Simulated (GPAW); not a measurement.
# CuO (Tenorite): what the settings do to the optical spectrum

Aim: to see which settings the spectrum of CuO (Tenorite) depends on, and what each costs.

Program: GPAW 26.7.0. Level of theory: DFT, PBE, plane-wave PAW (GPAW data sets), scalar-relativistic, RPA, optical limit. Results are calculated unless marked as measured.

This is a report of a sequence of runs, with most program output left out.

## (1) Starting point

It takes space group C2/c (No. 15, monoclinic). The conventional cell has a = 4.684 Å, b = 3.423 Å, c = 5.129 Å, α = 90.00°, β = 99.54°, γ = 90.00°. Nearest to Cu lie 4 O at 1.95 to 1.96 Å. Nearest to O lie 4 Cu at 1.95 to 1.96 Å. Farther neighbours and most contacts between anions are not listed.

Coordinates:

```
Cu O
1.0
     2.34185   -1.71130    0.00000
     2.34185    1.71130    0.00000
    -0.85003    0.00000    5.05787
Cu O
2 2
Cartesian
  0.7459 -0.8557 2.5289
  1.1709 0.8557 0.0000
  1.7043 0.2793 3.7934
  2.1293 -0.2793 1.2645
```

## (2) Ground state

The self-consistent density comes first; it also tells whether there is a gap, which decides the occupations and the need for a Drude term.

This step: DFT, PBE, plane-wave PAW (GPAW data sets), scalar-relativistic, ground state (GPAW 26.7.0).

gs.py reads:

```python
from ase import Atoms
from ase.dft.bandgap import bandgap
from gpaw import GPAW, PW, FermiDirac

atoms = Atoms(['Cu', 'Cu', 'O', 'O'],
              cell=[[2.341850000000, -1.711300000000, 0.000000000000],
                    [2.341850000000, 1.711300000000, 0.000000000000],
                    [-0.850027426800, 0.000000000000, 5.057869394700]],
              scaled_positions=[[0.500000000000, 0.000000000000, 0.500000000000],
                                [0.000000000000, 0.500000000000, 0.000000000000],
                                [0.418400000000, 0.581600000000, 0.750000000000],
                                [0.581600000000, 0.418400000000, 0.250000000000]],
              pbc=[True, True, True])
atoms.calc = GPAW(mode=PW(500), xc='PBE', kpts={'size': (8, 8, 5), 'gamma': True},
                  occupations=FermiDirac(0.05), maxiter=150, txt='gs.txt')
print('energy (eV)', atoms.get_potential_energy())
print('Fermi level (eV)', atoms.calc.get_fermi_level())
print('valence electrons', atoms.calc.get_number_of_electrons())
print('gap (eV)', bandgap(atoms.calc, output=None)[0])
print('direct gap (eV)', bandgap(atoms.calc, direct=True, output=None)[0])
atoms.calc.write('gs.gpw')
```

Command:

```console
$ OMP_NUM_THREADS=1 python gs.py
```

Elapsed: 65 s, on 1 thread of Arm Neoverse V2, shared host; peak memory 0.24 GiB.

This run has no spin polarisation, although Cu can carry a moment.

Numbers from this step:

- energy: -18.87 eV
- Fermi energy: 6.564 eV
- electrons: 34

There are states at the Fermi level within the smearing, so the occupations stay smeared and the carriers get a Drude term.

## (3) Bands for the response

The response needs many more empty bands than the density does.

This step: DFT, PBE, plane-wave PAW (GPAW data sets), scalar-relativistic, bands at fixed density (GPAW 26.7.0).

nscf.py reads:

```python
from ase.dft.bandgap import bandgap
from gpaw import GPAW, FermiDirac

calc = GPAW('gs.gpw').fixed_density(kpts={'size': (11, 11, 6), 'gamma': True}, nbands=45, convergence={'bands': 39},
                                    occupations=FermiDirac(0.05), txt='nscf.txt')
print('gap (eV)', bandgap(calc, output=None)[0])
print('direct gap (eV)', bandgap(calc, direct=True, output=None)[0])
print('top band over the Fermi level (eV)', min(calc.get_eigenvalues(kpt=k)[38] for k in range(len(calc.get_ibz_k_points()))) - calc.get_fermi_level())
calc.write('full.gpw', mode='all')
```

Command:

```console
$ OMP_NUM_THREADS=1 python nscf.py
```

It took 4.6 min on 1 thread; peak memory 0.53 GiB.

## (4) Dielectric function, RPA

Local fields let the induced charge screen the field inside the cell, which as a rule lowers ε, most along directions where the density is uneven.

This step: DFT, PBE, plane-wave PAW (GPAW data sets), scalar-relativistic, RPA, optical limit (GPAW 26.7.0).

df.py reads:

```python
from gpaw.response.df import DielectricFunction

df = DielectricFunction('full.gpw', frequencies={'type': 'nonlinear', 'domega0': 0.03, 'omega2': 8},
                        ecut=60,
                        eta=0.2,
                        nbands=39,
                        rate=0.1,
                        txt='df.txt')
for direction in ['x', 'y', 'z']:
    df.get_dielectric_function(xc='RPA', direction=direction, filename=f'df_{direction}.csv')
```

Command:

```console
$ OMP_NUM_THREADS=1 python df.py
```

Elapsed: 41 s, on 1 thread; peak memory 0.29 GiB.

Sum at mesh points, not converged in k. Table of Im ε by photon energy; read off at these points:

| photon energy (eV) | E ∥ x | E ∥ y | E ∥ z |
| --- | --- | --- | --- |
| 0.50 | 66.7 | 20.1 | 52.5 |
| 1.00 | 15.8 | 8.45 | 11.7 |
| 1.50 | 6.59 | 4.35 | 8.62 |
| 1.88 | 6.43 | 5.49 | 11.8 |
| 2.00 | 6.42 | 5.49 | 11.6 |
| 2.50 | 4.11 | 4.11 | 7.47 |
| 3.00 | 2.38 | 2.95 | 4.94 |
| 3.50 | 1.36 | 1.47 | 2.58 |
| 4.00 | 1.46 | 1.70 | 2.39 |
| 4.50 | 2.20 | 3.40 | 3.50 |
| 5.00 | 3.30 | 4.32 | 3.31 |
| 5.50 | 3.74 | 4.33 | 3.00 |
| 5.92 | 4.16 | 4.84 | 2.93 |
| 6.00 | 4.07 | 4.81 | 2.93 |
| 6.50 | 3.97 | 4.93 | 3.25 |
| 7.00 | 3.82 | 3.84 | 3.43 |
| 7.50 | 2.95 | 2.92 | 2.72 |
| 8.00 | 2.62 | 2.68 | 2.39 |
| 8.50 | 2.31 | 2.07 | 1.62 |
| 9.00 | 1.97 | 1.63 | 1.36 |
| 9.50 | 1.66 | 1.81 | 1.34 |
| 10.00 | 1.55 | 2.06 | 1.67 |
| 10.50 | 1.70 | 2.30 | 2.42 |
| 11.00 | 1.90 | 2.55 | 2.82 |
| 11.50 | 2.11 | 2.48 | 2.73 |
| 12.00 | 1.99 | 2.16 | 2.52 |
| 12.50 | 1.95 | 1.83 | 1.99 |
| 13.00 | 2.05 | 1.79 | 1.68 |
| 13.50 | 1.96 | 1.56 | 1.55 |
| 14.00 | 2.19 | 1.63 | 1.50 |
| 14.22 | 2.22 | 1.57 | 1.54 |
| 14.50 | 2.13 | 1.58 | 1.54 |
| 15.00 | 2.05 | 1.68 | 1.49 |
| 15.50 | 1.80 | 1.67 | 1.56 |
| 16.00 | 1.64 | 1.50 | 1.42 |
| 16.50 | 1.48 | 1.35 | 1.37 |
| 17.00 | 1.34 | 1.25 | 1.41 |
| 17.50 | 1.19 | 1.17 | 1.39 |
| 18.00 | 1.15 | 1.09 | 1.38 |
| 18.50 | 1.11 | 1.09 | 1.31 |
| 19.00 | 1.06 | 1.11 | 1.34 |
| 19.50 | 1.09 | 1.05 | 1.28 |
| 20.00 | 1.06 | 0.929 | 1.18 |
| 20.50 | 0.915 | 0.820 | 1.06 |
| 21.00 | 0.884 | 0.762 | 0.972 |
| 21.50 | 0.774 | 0.706 | 0.852 |

The Im ε (E ∥ x) has a distinct peak at 5.92 eV. 

## (5) ALDA kernel

The adiabatic LDA kernel adds short-range exchange and correlation to the response; in crystals it binds no excitons.

This step: DFT, PBE, plane-wave PAW (GPAW data sets), scalar-relativistic, linear-response TDDFT with the ALDA kernel, optical limit (GPAW 26.7.0).

df.py, as its differences from that of step 4:

```diff
@@ -9,2 +9,2 @@
 for direction in ['x', 'y', 'z']:
-    df.get_dielectric_function(xc='RPA', direction=direction, filename=f'df_{direction}.csv')
+    df.get_dielectric_function(xc='ALDA', direction=direction, filename=f'df_{direction}.csv')
```

Command:

```console
$ OMP_NUM_THREADS=1 python df.py
```

Wall time 46 s (1 thread); peak memory 0.53 GiB.

The runs together, line E ∥ x. Table of Im ε, E ∥ x by photon energy; read off at these points:

| photon energy (eV) | base run | ALDA kernel |
| --- | --- | --- |
| 0.50 | 66.7 | 66.8 |
| 1.00 | 15.8 | 15.9 |
| 1.50 | 6.59 | 6.62 |
| 2.00 | 6.42 | 6.46 |
| 2.50 | 4.11 | 4.12 |
| 3.00 | 2.38 | 2.39 |
| 3.50 | 1.36 | 1.37 |
| 4.00 | 1.46 | 1.48 |
| 4.50 | 2.20 | 2.23 |
| 5.00 | 3.30 | 3.35 |
| 5.50 | 3.74 | 3.79 |
| 5.92 | 4.16 | 4.22 |
| 6.00 | 4.07 | 4.13 |
| 6.50 | 3.97 | 4.08 |
| 6.71 | 4.15 | 4.23 |
| 7.00 | 3.82 | 3.84 |
| 7.50 | 2.95 | 2.94 |
| 8.00 | 2.62 | 2.60 |
| 8.50 | 2.31 | 2.29 |
| 9.00 | 1.97 | 1.97 |
| 9.50 | 1.66 | 1.68 |
| 10.00 | 1.55 | 1.57 |
| 10.50 | 1.70 | 1.73 |
| 11.00 | 1.90 | 1.96 |
| 11.50 | 2.11 | 2.18 |
| 12.00 | 1.99 | 2.05 |
| 12.50 | 1.95 | 2.02 |
| 13.00 | 2.05 | 2.12 |
| 13.50 | 1.96 | 2.02 |
| 14.00 | 2.19 | 2.27 |
| 14.22 | 2.22 | 2.29 |
| 14.50 | 2.13 | 2.19 |
| 15.00 | 2.05 | 2.11 |
| 15.50 | 1.80 | 1.84 |
| 16.00 | 1.64 | 1.68 |
| 16.50 | 1.48 | 1.52 |
| 17.00 | 1.34 | 1.38 |
| 17.50 | 1.19 | 1.23 |
| 18.00 | 1.15 | 1.19 |
| 18.50 | 1.11 | 1.15 |
| 19.00 | 1.06 | 1.12 |
| 19.50 | 1.09 | 1.18 |
| 20.00 | 1.06 | 1.07 |
| 20.50 | 0.915 | 0.913 |
| 21.00 | 0.884 | 0.881 |
| 21.50 | 0.774 | 0.769 |

The Im ε, E ∥ x (base run) has a distinct peak at 5.92 eV. 

## (6) Outcome

**Reading.** The carriers' damping of 0.1 eV is typed, not computed; it shapes the response at the lowest energies. The run has no spin polarisation; magnetic order or correlation, untested here, could change the spectrum. In this version of GPAW the matrix elements of the optical limit are incomplete, which can lower ε − 1 by up to a tenth where first-row anions or d states rule, and shift it by more in d metals. GPAW's carrier term has the form −ωp²/(ω + i·rate)², which damps like twice the rate and fails at low energy, so the curves leave the lowest energies out. In the base run the sum runs over mesh points 0.21 Å⁻¹ apart with no interpolation, so peaks are partly noise of the mesh, and the Drude plasma energy, a sum over the Fermi surface, isn't converged.

[Machine, clock and banner lines and Python warnings are left out of the logs.]

[Logs are printed without paths, hosts, clocks, repeated set-up lines and the standing remarks that a program may print on its own settings, such as how far it seeks lower states.]

[Hosts, paths, dates, database ids (printed as entryN), source tags and the programs' standing remarks are cut or masked in the printed files.]
